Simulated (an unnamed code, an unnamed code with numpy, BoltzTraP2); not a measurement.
# MnI2: band edges, effective masses and transport, part 4 of 5

How do electrons and holes move in MnI2? Find the band edges, their curvature and the transport coefficients against doping.

unnamed code; DFT PBEsol, scalar-relativistic, plane waves, PAW.

So far, gap on the ground-state mesh (eV): step 2 (a first look on a coarse mesh) 1.10; step 3 (the cell as tabulated) 1.05.

The database entry behind the starting cell has ideal inner coordinates that were not refined, so it need not match the best structure at ambient conditions.

### 6. Boltzmann transport at constant relaxation time (continued)

Rigid bands, constant relaxation time; rows that the mesh does not resolve are left out; y agrees with x. Transport, by row, the first 40 of 48 rows:

```
T (K)  doping (cm^-3, + holes)  mu - E_VBM (eV)  S x (uV/K)  S z (uV/K)  sigma/tau x (1/(Ω m s))  sigma/tau z (1/(Ω m s))  kappa_e/tau x (W/(m K s))  kappa_e/tau z (W/(m K s))  S² sigma/tau x (W/(m K² s))  S² sigma/tau z (W/(m K² s))  R_H, B along z (cm³/C)  Lorenz number (1e-8 V²/K²)  conductivity mass (m_e)  minority/majority carriers  mean S with tau ~ 1/DOS (uV/K)
  300                 -1.00e21            1.105       -90.8      -161.1                  2.52e19                  3.09e16                    1.38e14                    2.40e11                      2.07e11                       8.02e8                -0.00245                        1.83                     1.68                    1.90e-20                           -78.3
  300                 -3.00e20            1.046      -186.6      -199.9                  8.11e18                  8.43e15                    3.74e13                    8.37e10                      2.82e11                       3.37e8                -0.00806                        1.54                     1.56                    6.30e-19                          -175.4
  300                 -1.00e20             1.01        -280        -257                  2.75e18                  3.31e15                    1.19e13                    2.94e10                      2.16e11                       2.19e8                 -0.0241                        1.44                     1.53                    7.50e-18                          -268.4
  300                 -3.00e19           0.9769      -383.5      -348.2                  8.31e17                  1.09e15                    3.52e12                     8.86e9                      1.22e11                       1.32e8                 -0.0802                        1.41                     1.53                    9.20e-17                          -371.5
  300                 -1.00e19           0.9478      -478.1      -439.5                  2.77e17                  3.73e14                    1.17e12                     2.95e9                      6.34e10                     72000000                  -0.241                         1.4                     1.52                    8.50e-16                            -466
  300                 -3.00e18           0.9164      -581.8        -542                  8.33e16                  1.13e14                    3.49e11                     8.86e8                      2.82e10                     33200000                  -0.802                         1.4                     1.52                    9.50e-15                          -569.7
  300                 -1.00e18           0.8879      -676.5      -636.4                  2.78e16                  3.78e13                    1.16e11                     2.95e8                      1.27e10                     15300000                   -2.41                         1.4                     1.52                    8.60e-14                          -664.3
  300                 -1.00e17           0.8284      -874.9      -834.7                  2.78e15                  3.78e12                    1.16e10                   29500000                       2.13e9                      2630000                   -24.1                         1.4                     1.52                    8.60e-12                          -862.7
  300                  1.00e17           0.1697       797.2       792.4                  3.67e15                  6.40e14                    2.23e10                     4.32e9                       2.33e9                       4.02e8                    58.7                        2.05                     1.06                    8.60e-12                           724.7
  300                  1.00e18           0.1101       598.9       594.2                  3.67e16                  6.39e15                    2.23e11                    4.32e10                      1.32e10                       2.26e9                    5.86                        2.05                     1.06                    8.60e-14                           526.4
  300                  3.00e18           0.0815       504.5       499.9                  1.10e17                  1.92e16                    6.70e11                    1.30e11                      2.80e10                       4.79e9                    1.95                        2.05                     1.06                    9.40e-15                             432
  300                  1.00e19           0.0496       401.7       397.6                  3.66e17                  6.36e16                    2.24e12                    4.33e11                      5.91e10                      1.01e10                   0.582                        2.06                     1.06                    8.30e-16                           329.2
  300                  3.00e19           0.0191       309.9       306.8                  1.09e18                  1.89e17                    6.75e12                    1.31e12                      1.05e11                      1.78e10                   0.191                        2.08                     1.07                    8.50e-17                           237.1
  300                  1.00e20          -0.0189       216.1       216.5                  3.58e18                  6.07e17                    2.26e13                    4.40e12                      1.67e11                      2.84e10                  0.0548                        2.13                     1.09                    5.80e-18                           141.9
  300                  3.00e20          -0.0633       146.1       154.6                  1.02e19                  1.70e18                    6.46e13                    1.28e13                      2.17e11                      4.07e10                  0.0164                        2.15                     1.15                    3.50e-19                            72.1
  300                  1.00e21          -0.1314          82        99.9                  2.98e19                  5.46e18                    1.72e14                    3.79e13                      2.00e11                      5.45e10                 0.00376                        1.96                      1.3                    7.50e-21                            41.8
  600                 -1.00e21            1.085      -140.6      -225.1                  2.20e19                  4.46e16                    1.75e14                    5.74e11                      4.35e11                       2.26e9                -0.00249                        1.33                     1.92                    2.10e-10                          -119.3
  600                 -3.00e20           0.9999      -242.9      -320.6                  7.08e18                  1.19e16                    5.20e13                    1.71e11                      4.18e11                       1.22e9                -0.00828                        1.23                     1.79                     3.70e-9                          -224.1
  600                 -1.00e20           0.9368      -337.4      -409.1                  2.40e18                  3.88e15                    1.72e13                    5.82e10                      2.73e11                       6.50e8                 -0.0248                        1.19                     1.76                     3.70e-8                          -319.3
  600                 -3.00e19           0.8724      -441.1        -510                  7.25e17                  1.16e15                    5.13e12                    1.78e10                      1.41e11                       3.02e8                 -0.0826                        1.18                     1.75                     4.30e-7                          -423.2
  600                 -1.00e19            0.815      -535.8      -602.7                  2.42e17                  3.87e14                    1.71e12                     6.57e9                      6.95e10                       1.41e8                  -0.248                        1.18                     1.74                     3.90e-6                          -517.9
  600                 -3.00e18           0.7526      -639.4      -692.9                  7.27e16                  1.17e14                    5.23e11                     4.03e9                      2.97e10                     56100000                  -0.825                         1.2                     1.74                     4.40e-5                          -621.4
  600                 -1.00e18           0.6957      -733.1      -677.8                  2.42e16                  4.10e13                    2.02e11                     7.04e9                      1.30e10                     18800000                   -2.47                        1.41                     1.74                     4.00e-4                          -714.3
  600                 -1.00e17           0.5785      -838.6       883.8                  2.63e15                  2.61e13                    3.08e11                    1.05e10                       1.85e9                     20400000                   -19.4                        19.8                        -                       0.037                          -738.1
  600                  1.00e17           0.4078       837.3       941.2                  3.16e15                  6.00e14                    2.70e11                    1.04e10                       2.21e9                       5.31e8                    44.9                        13.2                        -                       0.037                           794.3
  600                  1.00e18           0.2906       703.3       746.5                  2.96e16                  5.78e15                    2.97e11                    9.59e10                      1.46e10                       3.22e9                       5                        1.77                      1.3                     4.00e-4                           627.5
  600                  3.00e18           0.2338       609.4       652.1                  8.86e16                  1.73e16                    8.21e11                    2.88e11                      3.29e10                       7.37e9                    1.67                        1.65                      1.3                     4.40e-5                           533.3
  600                  1.00e19           0.1712         506       548.8                  2.95e17                  5.77e16                    2.70e12                    9.58e11                      7.55e10                      1.74e10                   0.499                        1.64                     1.31                     3.90e-6                             430
  600                  3.00e19           0.1134       412.1       455.6                  8.80e17                  1.73e17                    8.06e12                    2.87e12                      1.49e11                      3.59e10                   0.165                        1.64                     1.31                     4.30e-7                           336.5
  600                  1.00e20            0.048       310.9       356.5                  2.89e18                  5.73e17                    2.64e13                    9.49e12                      2.79e11                      7.28e10                  0.0486                        1.63                     1.33                     3.60e-8                           236.6
  600                  3.00e20          -0.0173       222.5       273.4                  8.31e18                  1.70e18                    7.54e13                    2.80e13                      4.12e11                      1.27e11                  0.0154                        1.63                     1.38                     3.40e-9                           152.6
  600                  1.00e21           -0.104       132.6       197.2                  2.43e19                  5.63e18                    2.21e14                    9.09e13                      4.27e11                      2.19e11                 0.00408                        1.64                     1.56                    1.90e-10                              78
  900                 -1.00e21            1.048        -166      -267.6                  1.84e19                  5.36e16                    1.55e14                    1.12e12                      5.07e11                       3.83e9                -0.00265                       0.939                     2.29                     8.60e-7                          -144.1
  900                 -3.00e20           0.9358      -270.7      -367.9                  5.94e18                  1.49e16                    4.83e13                    3.69e11                      4.35e11                       2.02e9                -0.00877                       0.905                     2.13                     1.20e-5                            -250
  900                 -1.00e20           0.8452      -365.5      -440.2                  2.02e18                  4.94e15                    1.67e13                    2.80e11                      2.70e11                       9.58e8                 -0.0262                       0.924                     2.09                     1.20e-4                          -345.1
  900                 -3.00e19           0.7501      -467.2      -329.8                  6.12e17                  1.69e15                    6.73e12                    5.56e11                      1.34e11                       1.84e8                 -0.0867                        1.27                     2.07                      0.0013                          -445.8
  900                 -1.00e19           0.6651      -543.4       335.3                  2.09e17                  1.21e15                    7.18e12                    7.59e11                      6.17e10                       1.36e8                  -0.245                        4.01                     2.04                       0.012                          -512.5
  900                 -3.00e18           0.5795      -495.9       801.6                  7.69e16                  2.33e15                    1.57e13                    4.28e11                      1.89e10                       1.50e9                   -0.46                        22.6                        -                        0.11                          -401.3
  900                 -1.00e18           0.5271        -238       828.3                  5.12e16                  4.34e15                    2.30e13                    2.93e11                       2.90e9                       2.97e9                -0.00423                        48.2                        -                        0.42                           -77.6
  900                 -1.00e17           0.4966        10.4       811.6                  4.78e16                  6.36e15                    2.47e13                    2.69e11                      5200000                       4.19e9                   0.653                        54.1                        -                        0.91                             163
```

Mean of the diagonal. Seebeck coefficient against p-type doping:

```
p-type doping (cm^-3)  300 K (μV/K)  600 K (μV/K)  900 K (μV/K)
               1.0e17           796           872           316
               1.0e18           597           718           462
               3.0e18           503           624           588
               1.0e19           400           520           571
               3.0e19           309           427           487
               1.0e20           216           326           385
               3.0e20           149           240           294
               1.0e21            88           154           198
```

The density of states has structure finer than the step of the table below, so its rows give means over 0.1 eV, whole bins alone (the curve runs from -1.5 to 2.52 eV). Peaks (eV: height): -0.30: 6.56, 1.46: 4.17, 1.68: 19.7, 2.38: 5.93.

Density of states against energy, zero at the valence-band maximum; means over each step:

```
energy (eV)  density of states (states/eV/cell)
       -1.4                                2.18
       -1.3                                1.97
       -1.2                                1.68
       -1.1                                1.17
       -1.0                                1.03
       -0.9                                1.31
       -0.8                                1.48
       -0.7                                1.64
       -0.6                                1.98
       -0.5                                2.39
       -0.4                                3.03
       -0.3                                4.97
       -0.2                                2.02
       -0.1                                1.08
        0.0                               0.140
        0.1                                   0
        0.2                                   0
        0.3                                   0
        0.4                                   0
        0.5                                   0
        0.6                                   0
        0.7                                   0
        0.8                                   0
        0.9                                   0
        1.0                               0.166
        1.1                                1.54
        1.2                                2.00
        1.3                                3.33
        1.4                                3.05
        1.5                                2.43
        1.6                                4.53
        1.7                                11.3
        1.8                                1.61
        1.9                                   0
        2.0                               0.741
        2.1                                3.02
        2.2                                4.76
        2.3                                5.16
        2.4                                4.92
```

The hot, lightly doped rows show conduction by both carriers. Its onset is set by the gap, which a semilocal level does not get right.

Settings: bands on 18×18×10 points, 1870 star functions (5 a point), sums on 99×99×50; no shift of the gap.

(Continued in part 5 of 5.)

Simulated data, not a measurement (program: the unnamed code with numpy).

Measured cost of this study's runs, whether or not they are used above (unnamed code, PBEsol, spin-polarised, MnI2, 3 atoms, cutoff 420 eV), all on 2 threads of AMD EPYC 9R45 (Zen 5), shared host:

| run | k-mesh | dense mesh | wall time |
| --- | --- | --- | --- |
| SCF | 6×6×4 | – | 2.1 s |
| relaxation of atoms | 9×9×4 | – | 13 s |
| SCF, dense-mesh levels and bands, from a saved state | 9×9×4 | 18×18×10 | 12 s |
| SCF and states at listed k-points, from a saved state | 9×9×4 | – | 9.5 s |

[Launcher and loader lines and one remark on files are left out of these logs.]

[Logs are printed without paths, hosts, clocks, repeated set-up lines and the standing remarks that a program may print on its own settings, such as how far it seeks lower states.]

[Hosts, paths, dates, database ids (printed as entryN), source tags and the programs' standing remarks are cut or masked in the printed files.]
